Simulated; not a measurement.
# MgSc2S4 (Fd-3m): V_Mg, q = 0, part 2 of 2

One charge state (0) of a vacancy in MgSc2S4 (Fd-3m), run in a cell of 56 host atoms with 1 Mg taken out.

Plane-wave PAW DFT, PBEsol; relaxation and single points of a defect supercell.

So far: The structure; Relaxing the atoms, PBEsol.

## Step 3: Single point

Level of this step: plane-wave PAW DFT, PBEsol; single point of a neutral defect supercell on the structure relaxed with PBEsol.

The relaxed structure is kept and the sampling changed to a 2×2×2 shifted mesh. This run also reports how far each state near the gap is spread, and the spin density at the nuclei.

The sampling is now a 2×2×2 shifted mesh.

Input file q0_M2.point/input.yaml:

```yaml
crystal:
  checkpoint: "../q0_M2.relax.run"
  host: checkpoint
basis:
  ecutwfc: 420
  xc_grid: 2
hamiltonian:
  xc: pbesol
kpoints:
  mp_grid: { grid: [2, 2, 2], shift: [0.5, 0.5, 0.5] }
magnetization:
  spin_polarized: true
  initial_magnetization: 2
  spin_locking: { lock_magnetization: hard }
scf:
  occupations: { method: fermi_dirac, width: 0.01 }
  max_iter: 80
output:
  forces: true
  eigenvalues: true
  charged_corrections:
    epsilon: 6.61
    static_epsilon: 15.67
    defect_position: [0.25, 0.75, 0.75]
  eigenstates: { localisation: true }
  populations: true
  efg: {}
  band_densities: [{ bands: [v1, v1] }, { bands: [c1, c1] }]
  write_density: true
  write_potential: true
  volumetric_format: npy
checkpoint:
  read: "../q0_M2.relax.run"
  write: "../q0_M2.point.run"
  compress: false
  write_wavefunctions: false
  write_every: 100000
```

Started as:

```sh
$ dft run input.yaml --threads 4 --pin off --max-ram 14131MiB --backend cpu --events-out ev --progress --plain --runs-dir out
```

Numbers of over 12 decimals in the logs are rounded to 6 here.

The log of the run:

```text
[...]
crystal.checkpoint: the structure is that of <dir>, a `relax` run, at its step 7: its result, under pbesol at a charge of 0 e; 55 atoms read, 0 with a starting moment; crystal.structure_sha256 for this input is
[...]
Crystal: 55 atoms, lattice volume = 1184.527 Å³
Basis set: ecut = 420 eV, 23031 PW (Γ), exchange–correlation on 144×144×144 points (8 copies of the dense FFT grid, shifted against one another)
Bands: 275, of which v1, the nominal top of the filled ones, is band 219 counted from 1 (218 counted from 0)
Symmetry: 1 space group operations
[...]
k-points: 4 of 8 (time reversal used)
[...]
Stability of the state it starts from, as read at its close in the collinear treatment: not read negative (Ritz values of 1 − χ₀K, real part plus size of imaginary part, from 1.1 to 1.1, by its mixing steps under no symmetry); [...]
Starting moments: Σ|m| = 2 μB on 55 of 55 sites; this step starts from the density that it was given
[...]
iter 1 solved again at ethr=7.41e-6 eV; its pass at ethr=3.10e-3 eV (dr2=3.25e-2 eV) is discarded
[...]
SCF iter   8: F=-75579.781821 eV  HF=-75579.781821 eV  |F-HF|=4.06e-9  |Δ(HF+E_count)|=   1.15e-7  Δρ=3.73e-7 (↑3.45e-7 ↓3.73e-7)  dr2=1.13e-8  dr2_m=6.93e-11  M=2.000 μB ∫|m|=2.113 μB  ethr=2.28e-11  ⟨swp⟩=14.0  Hψ=12623  notcnv=0
SCF 1 converged in 8 iterations: F = -75579.781821 eV  dr2 = 1.13e-8
[...]
SCF converged after 8 iterations
[...]
Magnetization: 2.0000 μB (220.0000 up, 218.0000 down)
Absolute magnetization: 2.1173 μB (∫|ρ↑−ρ↓|, with the PAW one-centre terms)
[...]
Per-site moments (μB) at R_I (Å): [(0.00119545, 1.003322), (0.00106071, 1.003246), (0.00119812, 1.003781), [... 52 left out ...]
Free energy (F): -75579.781821 eV
[...]
Internal energy: -75579.781818 eV  (E = F + TS)
E sigma→0 (E₀):  -75579.781820 eV
Entropy (-TS):   -0.000003 eV (-0.000 meV/atom)
Fermi energy:    5.623458 (↑ 6.613917, ↓ 5.533808) eV
[...]
--- Forces (eV/Å), atoms counted from 1 ---
  atom   1  Mg     0.00089538    -0.00660104    -0.00307096
  atom   2  Mg    -0.01007466    -0.00927000    -0.01514918
  [... 5 atoms left out ...]
  atom   8  Sc    -0.01502990    -0.03573638    -0.01799895
  atom   9  Sc    -0.01655984    -0.01897830    -0.02417060
  [... 1 atom left out ...]
  atom  11  Sc    -0.03606362    -0.02293342    -0.02277875
  [... 1 atom left out ...]
  atom  13  Sc    -0.04853537    -0.04603238     0.10177597
  [... 2 atoms left out ...]
  atom  16  Sc    -0.04939523     0.10397968    -0.04261218
  [... 6 atoms left out ...]
  atom  23  Sc     0.09970429    -0.04541264    -0.04085953
  [... 1 atom left out ...]
  atom  25  S      0.01368172     0.00434485    -0.00009761
  [... 11 atoms left out ...]
  atom  37  S      0.00144244    -0.00606136    -0.01071610
  [... 3 atoms left out ...]
  atom  41  S      0.00961230    -0.00645336    -0.00145070
  [... 11 atoms left out ...]
  atom  53  S      0.00503091     0.01024883    -0.00011754
  [... 2 atoms left out ...]
  max |Σ_I F_I| component: 1.11e-5 eV/Å
--- PAW observables at the nuclei: V_zz in 10²¹ V/m², potentials from the cell's mean, atoms counted from 1 ---
  [... 14 lines on atoms farther from the defect left out ...]
  atom   8  Sc V_zz =    -0.788520   η = 0.1334   by run symmetry: allowed
            electrostatic potential = -2365.634579 V   contact ρ = 48427.232734 e/Å³   contact ρ_s (e/Å³): all electrons -0.031789, valence -0.033291
  atom   9  Sc V_zz =    -0.813075   η = 0.1488   by run symmetry: allowed
[...]
atom  11  Sc V_zz =    -0.781030   η = 0.1379   by run symmetry: allowed
[...]
atom  13  Sc V_zz =    -0.863542   η = 0.1462   by run symmetry: allowed
[...]
atom  16  Sc V_zz =    -0.849719   η = 0.1544   by run symmetry: allowed
[...]
atom  23  Sc V_zz =    -0.842281   η = 0.1451   by run symmetry: allowed
[...]
atom  25  S  V_zz =    +1.085674   η = 0.1723   by run symmetry: allowed
[...]
atom  37  S  V_zz =    +1.085308   η = 0.1440   by run symmetry: allowed
[...]
atom  41  S  V_zz =    +0.912003   η = 0.0115   by run symmetry: allowed
[...]
atom  53  S  V_zz =    +1.081350   η = 0.1765   by run symmetry: allowed
[...]
--- Band table (eV; the first three rows and the last of 8) ---
[...]
[... further k-points left out ...]
--- Löwdin populations: 55 sites ---
  site symbol       q [e]    m [muB]
     0     Mg      8.5566    -0.0014
     1     Mg      8.5560    -0.0014
  [... 5 atoms left out ...]
     7     Sc     10.1914    -0.0058
     8     Sc     10.1933    -0.0059
  [... 1 atom left out ...]
    10     Sc     10.1912    -0.0058
  [... 1 atom left out ...]
    12     Sc     10.1924    -0.0049
  [... 2 atoms left out ...]
    15     Sc     10.1933    -0.0049
  [... 6 atoms left out ...]
    22     Sc     10.1917    -0.0048
  [... 1 atom left out ...]
    24      S      6.4395     0.1230
  [... 11 atoms left out ...]
    36      S      6.4387     0.1226
  [... 3 atoms left out ...]
    40      S      6.4372     0.0967
  [... 11 atoms left out ...]
    52      S      6.4393     0.1223
  [... 2 atoms left out ...]
  spilling = 0.004916 (of n_electrons = 438.000000)
--- Band densities, each state counted as filled ---
  window                                       electrons  max residual (eV)  cut levels
  bands: [v1, v1]                    1.000000 + 1.000000             7.4e-5           2
  bands: [c1, c1]                    1.000000 + 1.000000             7.7e-5           2
```

The job ended after 3.3 min (4 threads of Arm Neoverse V2, shared host; peak memory 6.1 GiB; 12 min of CPU time).

Under PBEsol at a 2×2×2 shifted mesh the largest force component on this structure is 0.10 eV/Å, so it isn't at rest in these settings.

States next to the filling edge at the first k-point, on the run's own zero (eigenstates.tsv). The participation number counts the atoms that a state is spread over, of 55; bands count from 0.

```
spin  band  energy (eV)  occupation  participation  largest share on  share
down   212        5.093        1.00           29.7               S25   0.09
down   213        5.095        1.00           29.4               S37   0.10
down   214        5.182        1.00            8.7               S41   0.31
down   215        5.288        1.00           33.0               S28   0.05
down   216        5.414        1.00           25.6               S37   0.08
down   217        5.414        1.00           25.6               S41   0.08
down   218        5.659        0.00           33.2               S53   0.07
down   219        5.659        0.00           33.2               S37   0.08
down   220        7.635        0.00           27.1              Sc10   0.09
down   221        7.705        0.00           27.0              Sc18   0.08
down   222        7.705        0.00           27.0              Sc14   0.08
  up   214        5.116        1.00            9.2               S41   0.29
  up   215        5.238        1.00           32.8               S28   0.05
  up   216        5.349        1.00           26.5               S41   0.08
  up   217        5.349        1.00           26.5               S25   0.08
  up   218        5.596        1.00           34.6               S53   0.06
  up   219        5.596        1.00           34.6               S37   0.07
  up   220        7.627        0.00           27.4              Sc10   0.09
  up   221        7.697        0.00           27.1              Sc18   0.08
  up   222        7.698        0.00           27.1              Sc14   0.08
  up   223        7.927        0.00           30.5              Sc16   0.05
  up   224        7.929        0.00           28.4              Sc23   0.07
```

Under PBEsol at the first k-point of a 2×2×2 shifted mesh, the highest filled state is spin up, spread over 35 of 55 atoms, and the lowest empty one, 0.06 eV above it, is spin down, spread over 33 of 55 atoms.

Valence electrons by atom (Löwdin), nearest atoms first, with the excess over far atoms of the same element, which can also hold differences between inequivalent host sites (the log counts sites from 0):

```
atom  distance from the centre (Å)  electrons  excess
 S41                          2.42      6.437  -0.243
 S53                          2.44      6.439  -0.241
 S37                          2.44      6.439  -0.242
 S25                          2.44      6.439  -0.241
Sc16                          4.32     10.193   0.014
Sc13                          4.32     10.192   0.013
Sc23                          4.32     10.192   0.012
 Sc8                          4.33     10.191   0.012
```

The largest moments in the atoms' spheres: S25 0.09, S37 0.09, S53 0.09, S41 0.07, S49 0.04, S35 0.04 μB.

Contact couplings A = (2/3) μ0 ge μB gN μN ρs / (2S h), for each element's most abundant magnetic isotope:

```
atom  isotope  distance from the centre (Å)  contact spin density (e/Å³)  A (MHz)
Sc17     45Sc                          4.34                      -0.0323     -2.6
Sc20     45Sc                          4.34                      -0.0323     -2.6
Sc21     45Sc                          4.33                      -0.0322     -2.6
Sc12     45Sc                          4.34                      -0.0322     -2.6
Sc19     45Sc                          4.33                      -0.0321     -2.6
 Sc9     45Sc                          4.33                      -0.0320     -2.6
Sc15     45Sc                          4.33                      -0.0320     -2.6
Sc11     45Sc                          4.33                      -0.0319     -2.6
 Sc8     45Sc                          4.33                      -0.0318     -2.6
Sc13     45Sc                          4.32                      -0.0295     -2.4
```

Spin density in the ac plane at fractional y = 0.750, through the centre, with atoms of Mg within 0.45 Å of it.

Ten even steps from '_' (-0.21 × 1e-3 e/Å³) to '@' (2.46 × 1e-3 e/Å³), each cell a mean:
```
____........________........________........____........____
__..--++++==::....::--====::..____::==**++::....--****==..__
__::++%%@@**--....--**##**--..__..==##@@##--__..++@@@@**::__
__::==##%%**--....--**##++--..__..==**##++::____--##%%**::__
__..::====--::....::----::..____..::----::______..::--::..__
____..........____........__________________________________
____..::::::..____..::::::..______......__________........__
__..--****==::....--++**++::..__..--++++--..____::==++==::__
__::++@@@@##--..::==%%@@##==..__..==%%@@##::__..==%%@@##--__
__::++##%%++::....==**##**--..__..--##%%**--....==%%%%**::__
__..::----::..____..::----..______..::----..__..::----::..__
____________________________________________________________
________....______________________......____________......__
__..::====--::__..::--==--..____..::--::..______..::----::..
__::++%%@@**::__..--##@@##--..__..------::..____..::====::..
__::**@@%%++::____--##@@%%==..__..::::::::..____..::--::..__
__..--====::______..--====::..____..........____..........__
____....________________....________________....____________
____..::..__________....::..________________....____..______
__::==****--..____::++##**--..____..::::....____....::::..__
__::**@@@@**::____--##@@%%==..__..::----::..____..::----::..
__..==**##++::__..--++**++::..__..------::..____..::----::..
____..::::::..____..::::::..____....::....________..::::..__
____________________________________________________________
```
Columns run along a (10.6 Å), rows up along c (10.6 Å). Atoms in or near the plane, at fractional coordinates: Mg at (0.75, 0.25).

Valence density in the ac plane at fractional y = 0.750, through the centre, with atoms of Mg within 0.45 Å of it. It is the smooth field of the valence electrons, not physical close to the nuclei.

Values in e/Å³, 13 rows by 16 columns, each cell a mean:
```
 0  0  0  0  0  0  0  0  0  0  0  0  0  0  0  0
 0  0  0  0  0  0  0  0  0  0  0  0  0  0  0  0
 0  0  0  0  0  0  0  0  0  0  0  0  0  0  0  0
 0  0  0  0  0  0  0  0  0  0  0  0  0  0  0  0
 0  0  0  0  0  0  0  0  0  0  0  0  0  0  0  0
 0  0  0  0  0  0  0  0  0  0  0  0  0  0  0  0
 0  0  0  0  0  0  0  0  0  0  0  0  0  0  0  0
 0  0  0  0  0  0  0  0  0  0  0  0  0  0  0  0
 0  0  0  0  0  0  0  0  0  0  0  0  0  0  0  0
 0  0  0  0  0  0  0  0  0  0  0  7 12  0  0  0
 0  0  0  0  0  0  0  0  0  0  0  1  2  0  0  0
 0  0  0  0  0  0  0  0  0  0  0  0  0  0  0  0
 0  0  0  0  0  0  0  0  0  0  0  0  0  0  0  0
```
Columns run along a (10.6 Å), rows up along c (10.6 Å). Atoms in or near the plane, at fractional coordinates: Mg at (0.75, 0.25).

Electrostatic potential energy in the ac plane at fractional y = 0.750, through the centre, with atoms of Mg within 0.45 Å of it. With pseudopotentials it is smooth inside the atoms' cores, unlike the true potential.

Values in eV, 13 rows by 16 columns, each cell a mean:
```
11 11 11 12 12 11 11 11 10  8  8 10 10  8  8 10
11 11 11 12 12 11 11 11  9  6  5  8  9  5  5  8
11 12 12 12 12 12 12 11 10  8  7  9  9  8  7  9
11 12 12 12 12 12 12 12 10  8  8  9 10  8  8 10
11 11 11 12 12 12 11 11  9  6  5  8  9  6  5  8
11 11 11 12 12 11 11 11 10  7  7  9  9  7  7  9
11 10 10 10 11 10 10 10 11 10 10 11 11 10 10 11
 9  7  6  8  9  6  6  9 11 10 10 10 10 10 10 11
10  7  5  8  9  6  6  9 11 10  7  4  3  6  9 11
10  9  9  9 10  9  9 10 11 10  4  2  2  3  9 11
10  7  6  8  9  7  7  9 11 10  6  3  2  5  9 11
 9  6  5  8  8  6  5  8 10 10  9  9  8  9 10 11
10  9  9 10 10  9  9 10 11 11 11 11 11 11 11 11
```
Columns run along a (10.6 Å; values clipped at the 3rd and 97th percentile), rows up along c (10.6 Å). Atoms in or near the plane, at fractional coordinates: Mg at (0.75, 0.25).

From the caveats of place-levels on the PBEsol run of this state at a 2×2×2 shifted mesh, each cut to its opening words:

- charge 0 (2 μB): its displacements don't fall off away from the defect: farther atoms stand 0.012 Å off the host's places

## Step 4: Outcome

```yaml
charge: 0
total_moment: 2.00 μB, locked in the input
energy_gained_in_the_first_finished_relaxation_of_this_state_as_set_up: 0.70 eV, from the randomly displaced start
largest_displacement_from_the_ideal_sites: 0.08 Å
atoms_nearest_to_the_centre: S 2.42, S 2.44, S 2.44, S 2.44, Sc 4.32, Sc 4.32, Sc 4.32, Sc 4.33, Sc 4.33, Sc 4.33, Sc 4.33, Sc 4.33, Sc 4.33, Sc 4.34 Å
highest_filled_state_at_the_first_k_point: spin up, spread over 35 of 55 atoms
lowest_empty_state_at_the_first_k_point: 0.06 eV above it, spin down, spread over 33 of 55 atoms
largest_moment_in_an_atom_s_sphere: 0.09 μB on S25; 2 others come within a tenth of that
```

At charge 0 the cell relaxes by 0.70 eV from its start (a figure that depends in part on that start) in its first finished relaxation; after the last one (PBEsol) atoms stand up to 0.08 Å from the ideal sites; at the first k-point the highest filled state is spread over 35 of 55 atoms and the lowest empty one lies 0.06 eV above it. place-levels (PBEsol) holds charge 0 at 2 μB (lowest) and 0 μB (0.00 eV over the lowest), and puts (+1/0) at 0.00 eV (with band filling) and (0/−1) at 0.09 eV above the valence top, with a gap of 1.46 eV. The energy fell by 0.702 eV from the randomly displaced start; against the sites as typed, Sc13 ends farthest off, by 0.08 Å, once the mean shift is taken out. Under PBEsol the spin or a carrier reads as spread out; as far as it is, those hyperfine couplings shrink as the cell grows and aren't those of a centre alone. What this leaves open: PBEsol makes the gap too small and tends to spread out bound carriers; force components of up to 0.10 eV/Å remain in a run at the final settings.

[Logs are printed without paths, hosts, clocks, repeated set-up lines and the standing remarks that a program may print on its own settings, such as how far it seeks lower states.]

[Hosts, paths, dates, database ids (printed as entryN), source tags and the programs' standing remarks are cut or masked in the printed files.]

[A defect's name tells the site on which it was built; relaxed atoms can leave that site.]

[For some hosts the program warned that the k-mesh of the response run may be too coarse for force constants and the static dielectric constant; such warnings are not shown here.]
